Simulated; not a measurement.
# TiS2 (P-3m1): Hubbard U and Hund's J by constrained RPA

Wanted: the parameters of a Hubbard-Kanamori model for TiS2 (P-3m1).

Calculated with an electronic-structure code; non-magnetic LDA, then constrained RPA, plane waves, PAW.

Report form: the programs' logs are mostly left out.

The database entry behind the starting cell is an old determination (1949), so it need not match the best structure at ambient conditions.

**1. Set-up**

It takes space group P-3m1 (No. 164, trigonal). Conventional cell: a = 3.412 Å, b = 3.412 Å, c = 5.695 Å, α = 90.00°, β = 90.00°, γ = 120.00°. Nearest to Ti lie 6 S at 2.43 Å. S has 3 Ti at 2.43 Å nearest. Farther neighbours and most contacts between anions are not listed.

The cell and positions come from the Crystallography Open Database and are kept as given unless a step says otherwise. The program's search for lower electronic states was switched off, so nothing shows that the state found is the lowest. The default PAW set here is soft_2. Its files were made with PBE.

**2. LDA bands and orbital weights**

This step: DFT, LDA, plane waves, PAW.

The input, input.yaml:

```yaml
crystal:
  lattice:
    - [2.41264834, 0.0, -2.41264834]
    - [-2.41264834, 2.41264834, 0.0]
    - [3.28800978, 3.28800978, 3.28800978]
  atoms:
    - { symbol: Ti, position: [0.0, 0.0, 0.0] }
    - { symbol: S, position: [0.3333333333, 0.6666666667, 0.25] }
    - { symbol: S, position: [0.6666666667, 0.3333333333, 0.75] }
kpoints:
  mp_grid: { grid: [12, 12, 4] }
  band_path:
    path:
      - [[0.0, 0.0, 0.0], [0.5, 0.0, 0.0], [0.33333333, 0.33333333, 0.0], [0.0, 0.0, 0.0], [0.0, 0.0, 0.5], [0.5, 0.0, 0.5], [0.33333333, 0.33333333, 0.5], [0.0, 0.0, 0.5]]
      - [[0.5, 0.0, 0.5], [0.5, 0.0, 0.0]]
      - [[0.33333333, 0.33333333, 0.5], [0.33333333, 0.33333333, 0.0]]
    npoints: 10
hamiltonian:
  xc: lda
scf:
  occupations: { method: gaussian, width: 0.08 }
  n_extra_bands: 19
  max_iter: 150
  lower_state_search: "off"
output:
  eigenvalues: true
  fatbands: true
  write_density: true
  write_potential: true
  elf: true
  volumetric_format: npy
```

On the command line:

```bash
$ dft run input.yaml --threads 8 --pin off --max-ram 14745MiB --backend cpu --events-out ev --progress --plain --runs-dir out
```

Wall time 1.7 s (8 threads of Arm Neoverse V1, shared host); peak memory 0.49 GiB.

The electronic bands at the labelled points (eV, zero at the Fermi level):

```
    point  band 9  band 10  band 11  band 12  band 13  band 14  band 15  band 16
        Γ   -2.75     0.01     0.11     0.11     0.45     0.45     0.84     3.46
  halfway   -2.90    -2.57    -1.22    -0.77     0.40     1.41     1.55     3.37
        M   -2.91    -2.65    -2.60    -1.56     0.17     1.48     1.88     3.66
  halfway   -2.97    -2.85    -2.59    -2.25     0.87     1.54     1.79     3.15
        K   -4.10    -2.62    -2.62    -2.31     1.09     1.75     1.75     2.95
  halfway   -3.28    -2.60    -1.99    -0.89     0.65     1.51     1.69     2.83
        Γ   -2.75     0.01     0.11     0.11     0.45     0.45     0.84     3.46
  halfway   -2.73    -1.19     0.02     0.02     0.44     0.44     1.29     3.61
        A   -2.70    -2.49    -0.07    -0.07     0.43     0.43     1.45     3.77
  halfway   -2.63    -2.60    -1.34    -1.19     0.38     1.49     1.92     2.88
        L   -2.79    -2.79    -1.22    -1.21    -0.11     1.47     1.85     3.36
  halfway   -2.93    -2.93    -2.14    -1.61     0.55     1.53     1.67     3.15
        H   -3.82    -3.03    -2.17    -2.17     1.11     1.41     1.41     3.66
  halfway   -2.72    -2.33    -2.06    -1.31     0.85     1.17     1.95     3.00
        A   -2.70    -2.49    -0.07    -0.07     0.43     0.43     1.45     3.77
jump to L   -2.79    -2.79    -1.22    -1.21    -0.11     1.47     1.85     3.36
  halfway   -2.88    -2.71    -1.86    -1.38     0.08     1.48     1.86     3.60
        M   -2.91    -2.65    -2.60    -1.56     0.17     1.48     1.88     3.66
jump to H   -3.82    -3.03    -2.17    -2.17     1.11     1.41     1.41     3.66
  halfway   -4.11    -2.62    -2.38    -2.38     1.11     1.56     1.56     3.30
        K   -4.10    -2.62    -2.62    -2.31     1.09     1.75     1.75     2.95
```

Of the projections kept (Ti 3d, S 3p), the largest for each band there; the rest of the weight can lie on other orbitals:

```
point      band 9    band 10    band 11    band 12     band 13     band 14     band 15     band 16
    Γ  Ti 3d 0.51  S 3p 0.98  S 3p 0.99  S 3p 0.99  Ti 3d 0.98  Ti 3d 0.98  Ti 3d 0.79   S 3p 0.51
    M   S 3p 0.55  S 3p 0.97  S 3p 0.54  S 3p 0.97  Ti 3d 0.76  Ti 3d 1.00  Ti 3d 0.87  Ti 3d 0.54
    K   S 3p 0.73  S 3p 0.75  S 3p 0.75  S 3p 0.97  Ti 3d 0.91  Ti 3d 0.76  Ti 3d 0.76  Ti 3d 0.65
    Γ  Ti 3d 0.51  S 3p 0.98  S 3p 0.99  S 3p 0.99  Ti 3d 0.98  Ti 3d 0.98  Ti 3d 0.79   S 3p 0.51
    A  Ti 3d 0.52  S 3p 0.97  S 3p 0.99  S 3p 0.99  Ti 3d 0.98  Ti 3d 0.98  Ti 3d 0.68   S 3p 0.52
    L   S 3p 0.63  S 3p 0.58  S 3p 0.95  S 3p 0.97  Ti 3d 0.82  Ti 3d 1.00  Ti 3d 0.89  Ti 3d 0.55
```

ELF in the ac plane at fractional y = 0.000, with atoms of Ti within 0.2 Å of it. It is the smooth field of the valence electrons, not physical close to the nuclei.

Values, 23 rows by 14 columns, each cell a mean:
```
0.19 0.43 0.62 0.39 0.12 0.15 0.26 0.30 0.24 0.13 0.15 0.47 0.60 0.37
0.54 0.60 0.55 0.27 0.16 0.30 0.45 0.49 0.42 0.26 0.16 0.34 0.57 0.59
0.44 0.41 0.29 0.18 0.30 0.51 0.63 0.66 0.62 0.48 0.25 0.19 0.32 0.42
0.13 0.12 0.13 0.25 0.51 0.68 0.74 0.75 0.74 0.66 0.45 0.20 0.12 0.12
0.05 0.08 0.18 0.42 0.66 0.76 0.78 0.79 0.78 0.75 0.61 0.35 0.15 0.07
0.07 0.11 0.24 0.48 0.68 0.76 0.79 0.79 0.79 0.75 0.64 0.42 0.21 0.10
0.08 0.11 0.22 0.44 0.65 0.74 0.78 0.79 0.77 0.73 0.60 0.38 0.20 0.10
0.06 0.08 0.16 0.34 0.55 0.67 0.73 0.75 0.73 0.66 0.50 0.29 0.14 0.07
0.03 0.05 0.09 0.20 0.37 0.50 0.58 0.60 0.57 0.48 0.33 0.17 0.08 0.04
0.02 0.02 0.04 0.09 0.17 0.25 0.30 0.32 0.29 0.23 0.15 0.08 0.04 0.02
0.01 0.01 0.02 0.04 0.06 0.08 0.10 0.10 0.10 0.08 0.05 0.03 0.02 0.01
0.01 0.01 0.02 0.03 0.05 0.06 0.08 0.08 0.07 0.06 0.04 0.03 0.02 0.01
0.02 0.02 0.04 0.08 0.14 0.20 0.25 0.27 0.24 0.19 0.12 0.06 0.03 0.02
0.03 0.04 0.08 0.18 0.33 0.46 0.54 0.56 0.53 0.44 0.29 0.15 0.07 0.04
0.05 0.07 0.14 0.31 0.51 0.64 0.71 0.73 0.70 0.63 0.47 0.26 0.12 0.07
0.07 0.11 0.21 0.43 0.63 0.73 0.77 0.78 0.77 0.72 0.59 0.37 0.19 0.10
0.08 0.12 0.24 0.48 0.68 0.76 0.79 0.79 0.79 0.75 0.64 0.42 0.21 0.10
0.05 0.09 0.19 0.44 0.67 0.76 0.79 0.79 0.78 0.75 0.62 0.37 0.17 0.07
0.07 0.08 0.12 0.29 0.57 0.71 0.76 0.77 0.75 0.70 0.50 0.24 0.11 0.08
0.38 0.34 0.23 0.18 0.34 0.56 0.66 0.69 0.65 0.52 0.28 0.17 0.26 0.35
0.56 0.60 0.51 0.25 0.18 0.33 0.48 0.53 0.46 0.30 0.16 0.31 0.54 0.59
0.27 0.47 0.62 0.37 0.12 0.17 0.29 0.33 0.27 0.15 0.15 0.46 0.61 0.42
0.04 0.27 0.59 0.42 0.12 0.11 0.20 0.23 0.18 0.10 0.16 0.50 0.55 0.19
```
Columns run along a (3.4 Å), rows up along c (5.7 Å). Atoms in or near the plane, at fractional coordinates: Ti at (0.00, 0.00).

Electrostatic potential energy in the ac plane at fractional y = 0.000, with atoms of Ti within 0.2 Å of it. With pseudopotentials it is smooth inside the atoms' cores, unlike the true potential.

Values in eV, 23 rows by 14 columns, each cell a mean:
```
-31 -31 -28 -16  -1   6   9   9   8   5  -4 -20 -29 -31
-30 -28 -22  -9   2   7   8   9   8   6   0 -13 -23 -28
-21 -18 -11  -1   5   7   8   8   8   7   4  -3 -12 -19
 -6  -3   1   5   7   7   6   6   7   7   6   4   0  -4
  6   6   7   8   8   6   5   4   5   7   8   8   7   6
  9   9  10   9   8   6   4   3   5   7   9  10  10   9
 11  11  11  11   9   7   6   5   6   8  10  11  11  11
 12  12  12  12  11   9   8   7   8   9  11  12  12  12
 13  13  13  12  12  11  10  10  10  11  12  12  13  13
 13  13  13  13  12  12  12  12  12  12  13  13  13  13
 13  13  13  13  13  13  12  12  12  13  13  13  13  13
 13  13  13  13  13  13  13  12  13  13  13  13  13  13
 13  13  13  13  13  12  12  12  12  12  13  13  13  13
 13  13  13  12  12  11  11  10  11  11  12  12  13  13
 12  12  12  12  11  10   9   8   9  10  11  12  12  12
 11  11  11  11  10   8   6   5   6   8  10  11  11  11
 10  10  10  10   8   7   5   4   5   7   9  10  10  10
  6   7   8   8   8   6   5   4   5   7   8   8   7   7
 -2   0   3   6   7   7   6   6   6   7   7   5   3   0
-19 -15  -8   1   5   7   8   8   8   7   5  -1 -10 -16
-29 -27 -20  -8   3   7   8   9   8   6   1 -11 -22 -27
-31 -31 -27 -15  -1   6   9   9   8   5  -4 -19 -28 -31
-31 -31 -29 -19  -3   5   8   9   8   5  -6 -22 -30 -31
```
Columns run along a (3.4 Å; values clipped at the 3rd and 97th percentile), rows up along c (5.7 Å). Atoms in or near the plane, at fractional coordinates: Ti at (0.00, 0.00).

**3. Constrained RPA: Ti t2g + anion p, bands v6 to c3, 6×6×4 mesh, medium accuracy**

Constrained RPA screens the interaction with every transition except those inside the target bands, which a later many-body model would treat itself.

This step: constrained RPA on LDA, plane waves, PAW.

input.yaml, the sections that differ from step 2:

```yaml
kpoints:
  mp_grid: { grid: [12, 12, 4] }
output:
  crpa:
    kmesh: [6, 6, 4]
    target_bands: [v6, c3]
    projections:
      - { species: Ti, l: d, shell: 3, orbitals: [dxz, dyz, dxy] }
      - { species: S, l: p, shell: 3 }
  local_orbitals:
    kmesh: [6, 6, 4]
    orbitals:
      - { species: Ti, l: d, shell: 3, orbitals: [dxz, dyz, dxy] }
      - { species: S, l: p, shell: 3 }
    window: { bands: [v6, c3] }
    seedname: lo
# crystal, hamiltonian, scf: as in step 2
```

The job ended after 10 min (8 threads; peak memory 0.75 GiB; 75 min of CPU time).

This step gave:

```yaml
u: 4.449 eV
u_prime_inter_orbital: 3.524 eV
j: 0.4564 eV
bare_v: 15.96 eV
bare_j: 0.5764 eV
stated_bound_on_u: 0.006420 eV
u_over_bare_v: 0.2788
electrons_in_the_window: 12.00
head_of_the_constrained_inverse_dielectric_matrix: 0.2217
least_eigenvalue_of_the_projection_s_overlap: 0.4450
target_functions: 9
bands_in_the_sums: 30
r_m_s_miss_of_the_model_bands: 0.007989 eV
width_of_the_target_bands: 7.399 eV
weight_of_the_projected_orbitals_in_the_window: 0.9541
```

On the Ti t2g shell, screening brings the on-site interaction from 16.0 eV down to U = 4.45 eV.

Kanamori averages over each shell's functions. Crpa shells, by row:

```
site  element  shell  orbitals  U (eV)  U' (eV)  J (eV)  bare V (eV)  bare V' (eV)  bare J (eV)  bound on U (eV)
   1       Ti     3D         3   4.449    3.524  0.4564        15.96         14.79       0.5764          0.00642
   2        S     3P         3   3.838    2.928  0.3686        11.71          10.2        0.584         0.004189
   3        S     3P         3   3.838    2.928  0.3686        11.71          10.2        0.584         0.004189
```

Projected local orbitals of the target window. Electronic bands along the path, in eV, zero at the Fermi level; # counts the bands kept:

```
    point     #3     #4     #5     #6     #7    #8    #9
        Γ  -2.75   0.01   0.11   0.11   0.45  0.45  0.84
  halfway  -2.90  -2.58  -1.20  -0.76   0.41  1.41  1.56
        M  -2.91  -2.65  -2.60  -1.56   0.17  1.48  1.88
  halfway  -2.98  -2.85  -2.57  -2.25   0.88  1.51  1.80
        K  -4.10  -2.62  -2.62  -2.31   1.09  1.75  1.75
  halfway  -3.28  -2.60  -1.99  -0.89   0.65  1.51  1.69
        Γ  -2.75   0.01   0.11   0.11   0.45  0.45  0.84
  halfway  -2.73  -1.19   0.02   0.02   0.44  0.44  1.29
        A  -2.70  -2.49  -0.07  -0.07   0.43  0.43  1.45
  halfway  -2.62  -2.57  -1.34  -1.20   0.38  1.48  1.94
        L  -2.79  -2.79  -1.22  -1.21  -0.11  1.47  1.85
  halfway  -2.93  -2.91  -2.14  -1.63   0.54  1.52  1.67
        H  -3.82  -3.03  -2.17  -2.17   1.11  1.41  1.41
  halfway  -2.72  -2.33  -2.06  -1.31   0.85  1.17  1.95
        A  -2.70  -2.49  -0.07  -0.07   0.43  0.43  1.45
jump to L  -2.79  -2.79  -1.22  -1.21  -0.11  1.47  1.85
  halfway  -2.88  -2.71  -1.86  -1.38   0.08  1.48  1.86
        M  -2.91  -2.65  -2.60  -1.56   0.17  1.48  1.88
jump to H  -3.82  -3.03  -2.17  -2.17   1.11  1.41  1.41
  halfway  -4.11  -2.62  -2.38  -2.38   1.11  1.56  1.56
        K  -4.10  -2.62  -2.62  -2.31   1.09  1.75  1.75
```

The same for Kohn-Sham, solved directly:

```
point     #3     #4     #5     #6     #7    #8    #9
    Γ  -2.75   0.01   0.11   0.11   0.45  0.45  0.84
    M  -2.91  -2.65  -2.60  -1.56   0.17  1.48  1.88
    K  -4.10  -2.62  -2.62  -2.31   1.09  1.75  1.75
    Γ  -2.75   0.01   0.11   0.11   0.45  0.45  0.84
    A  -2.70  -2.49  -0.07  -0.07   0.43  0.43  1.45
    L  -2.79  -2.79  -1.22  -1.21  -0.11  1.47  1.85
    H  -3.82  -3.03  -2.17  -2.17   1.11  1.41  1.41
    A  -2.70  -2.49  -0.07  -0.07   0.43  0.43  1.45
    L  -2.79  -2.79  -1.22  -1.21  -0.11  1.47  1.85
    M  -2.91  -2.65  -2.60  -1.56   0.17  1.48  1.88
    H  -3.82  -3.03  -2.17  -2.17   1.11  1.41  1.41
    K  -4.10  -2.62  -2.62  -2.31   1.09  1.75  1.75
```

Onsite levels, by row:

```
orbital  level less Fermi level (eV)
Ti1 dxz                       0.4179
Ti1 dyz                       0.4179
Ti1 dxy                       0.4179
  S2 pz                       -2.456
  S2 px                       -2.456
  S2 py                       -2.456
  S3 pz                       -2.456
  S3 px                       -2.456
  S3 py                       -2.456
```

Largest distinct elements between sites. Hoppings, by row:

```
   from       to      cell  distance (Å)   t (eV)
Ti1 dyz    S2 py   -1 -1 0         2.431  -0.8416
  S2 px    S3 px   -1 1 -1         4.861   0.6102
Ti1 dxz  Ti1 dxz     1 0 0         3.412  -0.4125
  S3 px    S2 px     0 0 0         3.462   0.3746
  S3 py    S2 py     0 0 1         3.462   0.3029
  S2 px    S2 px    0 -1 0         3.412   0.2663
  S2 py    S2 px     0 1 0         3.412  -0.2612
  S3 py    S3 px     0 1 0         3.412  -0.1394
  S2 py    S3 pz     0 1 0         3.462   0.1317
Ti1 dyz  Ti1 dyz     0 1 0         3.412   0.1211
Ti1 dxz    S3 py  -2 -1 -1         4.189    0.096
  S2 py  Ti1 dxy    0 -1 0         5.403   0.0933
```

**4. Constrained RPA: Ti d + anion p, bands v6 to c5, 6×6×4 mesh, medium accuracy**

input.yaml, the sections that differ from step 3:

```yaml
output:
  crpa:
    kmesh: [6, 6, 4]
    target_bands: [v6, c5]
    projections: [{ species: Ti, l: d, shell: 3 }, { species: S, l: p, shell: 3 }]
  local_orbitals:
    kmesh: [6, 6, 4]
    orbitals: [{ species: Ti, l: d, shell: 3 }, { species: S, l: p, shell: 3 }]
    window: { bands: [v6, c5] }
    seedname: lo
# crystal, kpoints, hamiltonian, scf: as in step 3
```

Elapsed: 14 min, on 8 threads; peak memory 0.79 GiB; 1.8 h of CPU time.

Numbers from this step:

* U: 8.718 eV
* U prime (inter-orbital): 7.755 eV
* J: 0.4677 eV
* bare V: 16.93 eV
* bare J: 0.5772 eV
* stated bound on U: 0.01417 eV
* U over bare V: 0.5148
* electrons in the window: 12.00
* head of the constrained inverse dielectric matrix: 0.4192
* least eigenvalue of the projection's overlap: 0.7112
* target functions: 11
* bands in the sums: 34
* r.m.s. miss of the model bands: 0.005736 eV
* width of the target bands: 9.628 eV
* weight of the projected orbitals in the window: 0.9479

On the Ti d shell, screening brings the on-site interaction from 16.9 eV down to U = 8.72 eV.

Kanamori averages over each shell's functions. Crpa shells, by row:

```
site  element  shell  orbitals  U (eV)  U' (eV)  J (eV)  bare V (eV)  bare V' (eV)  bare J (eV)  bound on U (eV)
   1       Ti     3D         5   8.718    7.755  0.4677        16.93         15.75       0.5772          0.01417
   2        S     3P         3   5.977    5.054  0.4616        12.44         11.07       0.6799         0.006301
   3        S     3P         3   5.977    5.054  0.4616        12.44         11.07       0.6799         0.006301
```

Projected local orbitals of the target window. Electronic bands along the path, in eV, zero at the Fermi level; # counts the bands kept:

```
    point     #3     #4     #5     #6     #7    #8    #9   #10
        Γ  -2.75   0.01   0.11   0.11   0.45  0.45  0.84  3.46
  halfway  -2.90  -2.56  -1.23  -0.78   0.40  1.41  1.55  3.38
        M  -2.91  -2.65  -2.60  -1.56   0.17  1.48  1.88  3.66
  halfway  -2.97  -2.84  -2.60  -2.24   0.87  1.54  1.79  3.15
        K  -4.10  -2.62  -2.62  -2.31   1.09  1.75  1.75  2.95
  halfway  -3.28  -2.60  -1.99  -0.89   0.65  1.51  1.69  2.83
        Γ  -2.75   0.01   0.11   0.11   0.45  0.45  0.84  3.46
  halfway  -2.73  -1.19   0.02   0.02   0.44  0.44  1.29  3.61
        A  -2.70  -2.49  -0.07  -0.07   0.43  0.43  1.45  3.77
  halfway  -2.63  -2.59  -1.35  -1.19   0.38  1.49  1.91  2.85
        L  -2.79  -2.79  -1.22  -1.21  -0.11  1.47  1.85  3.36
  halfway  -2.92  -2.92  -2.14  -1.62   0.55  1.53  1.67  3.15
        H  -3.82  -3.03  -2.17  -2.17   1.11  1.41  1.41  3.66
  halfway  -2.72  -2.33  -2.06  -1.31   0.85  1.17  1.95  3.00
        A  -2.70  -2.49  -0.07  -0.07   0.43  0.43  1.45  3.77
jump to L  -2.79  -2.79  -1.22  -1.21  -0.11  1.47  1.85  3.36
  halfway  -2.88  -2.71  -1.86  -1.38   0.08  1.48  1.86  3.60
        M  -2.91  -2.65  -2.60  -1.56   0.17  1.48  1.88  3.66
jump to H  -3.82  -3.03  -2.17  -2.17   1.11  1.41  1.41  3.66
  halfway  -4.11  -2.62  -2.38  -2.38   1.11  1.56  1.56  3.30
        K  -4.10  -2.62  -2.62  -2.31   1.09  1.75  1.75  2.95
```

The same for Kohn-Sham, solved directly:

```
point     #3     #4     #5     #6     #7    #8    #9   #10
    Γ  -2.75   0.01   0.11   0.11   0.45  0.45  0.84  3.46
    M  -2.91  -2.65  -2.60  -1.56   0.17  1.48  1.88  3.66
    K  -4.10  -2.62  -2.62  -2.31   1.09  1.75  1.75  2.95
    Γ  -2.75   0.01   0.11   0.11   0.45  0.45  0.84  3.46
    A  -2.70  -2.49  -0.07  -0.07   0.43  0.43  1.45  3.77
    L  -2.79  -2.79  -1.22  -1.21  -0.11  1.47  1.85  3.36
    H  -3.82  -3.03  -2.17  -2.17   1.11  1.41  1.41  3.66
    A  -2.70  -2.49  -0.07  -0.07   0.43  0.43  1.45  3.77
    L  -2.79  -2.79  -1.22  -1.21  -0.11  1.47  1.85  3.36
    M  -2.91  -2.65  -2.60  -1.56   0.17  1.48  1.88  3.66
    H  -3.82  -3.03  -2.17  -2.17   1.11  1.41  1.41  3.66
    K  -4.10  -2.62  -2.62  -2.31   1.09  1.75  1.75  2.95
```

Onsite levels, by row:

```
   orbital  level less Fermi level (eV)
   Ti1 dz2                        1.168
   Ti1 dxz                       0.4191
   Ti1 dyz                       0.4191
Ti1 dx2-y2                        1.168
   Ti1 dxy                       0.4191
     S2 pz                       -1.715
     S2 px                       -1.715
     S2 py                       -1.715
     S3 pz                       -1.715
     S3 px                       -1.715
     S3 py                       -1.715
```

Largest distinct elements between sites. Hoppings, by row:

```
      from          to     cell  distance (Å)   t (eV)
   Ti1 dz2       S3 pz   0 0 -1         2.431   -1.651
Ti1 dx2-y2       S2 px   0 -1 0         2.431     1.43
   Ti1 dyz       S3 py   0 0 -1         2.431   0.8843
     S2 px     Ti1 dz2    0 1 0         2.431  -0.8255
     S2 py       S2 pz  -1 -1 0         3.412  -0.5056
     S3 px       S2 px    0 0 0         3.462   0.4661
     S3 px       S2 pz   0 -1 1         3.462    0.444
   Ti1 dxz     Ti1 dxz   -1 0 0         3.412  -0.4133
     S3 px       S3 py    0 1 0         3.412  -0.3051
     S3 px       S3 px    1 0 0         3.412   0.2977
     S2 pz       S3 pz   0 0 -1         3.462   0.2904
Ti1 dx2-y2  Ti1 dx2-y2    0 1 0         3.412  -0.2815
```

**5. The windows together**

Times are wall times on 8 threads of Arm Neoverse V1, shared host, good to a factor of about two.

```
          target  bands  functions  width (eV)  bare V (eV)  U (eV)  U′ (eV)  J (eV)   U/V    time
Ti t2g + anion p  v6–c3          9        7.40        15.96    4.45     3.52    0.46  0.28  10 min
  Ti d + anion p  v6–c5         11        9.63        16.93    8.72     7.75    0.47  0.51  14 min
```

**6. What came out**

| Item | Value |
| --- | --- |
| Ti t2g + anion p | U 4.45 eV, U′ 3.52 eV, J 0.46 eV, bare V 16.0 eV |
| Ti d + anion p | U 8.72 eV, U′ 7.75 eV, J 0.47 eV, bare V 16.9 eV |
| method | constrained RPA on non-magnetic LDA, 6×6×4 mesh, static; search for lower states off |

**Reading.** For Ti t2g + anion p, screening cuts the on-site interaction from 15.96 eV to 4.45 eV (28 %), while J goes only from 0.58 eV to 0.46 eV: the monopole is screened far more than the multipoles. U − 2J differs from U′ by +0.01 eV, so the Kanamori relation holds well. With the window Ti d + anion p U becomes 8.72 eV and the bare V 16.93 eV, so U/V goes from 0.28 to 0.51. The parent state is non-magnetic and the interaction static (zero frequency); U depends on the window and the orbitals, so it belongs to this model alone. The bands cross the Fermi level under this constraint, which need not be the crystal's state: magnetic order, correlation or a lattice distortion may open a gap. A window that holds the anion p bands defines a model with explicit ligands; its U belongs to that model and is not the U of DFT+U.

[Paths, hosts, dates, memory and timing lines, banners, echoed tables and standing remarks are left out of the program output.]

[Logs are printed without paths, hosts, clocks, repeated set-up lines and the standing remarks that a program may print on its own settings, such as how far it seeks lower states.]

[Runs of the session that timed out or met a known fault of the program may be left out.]

[Hosts, paths, dates, database ids (printed as entryN), source tags and the programs' standing remarks are cut or masked in the printed files.]
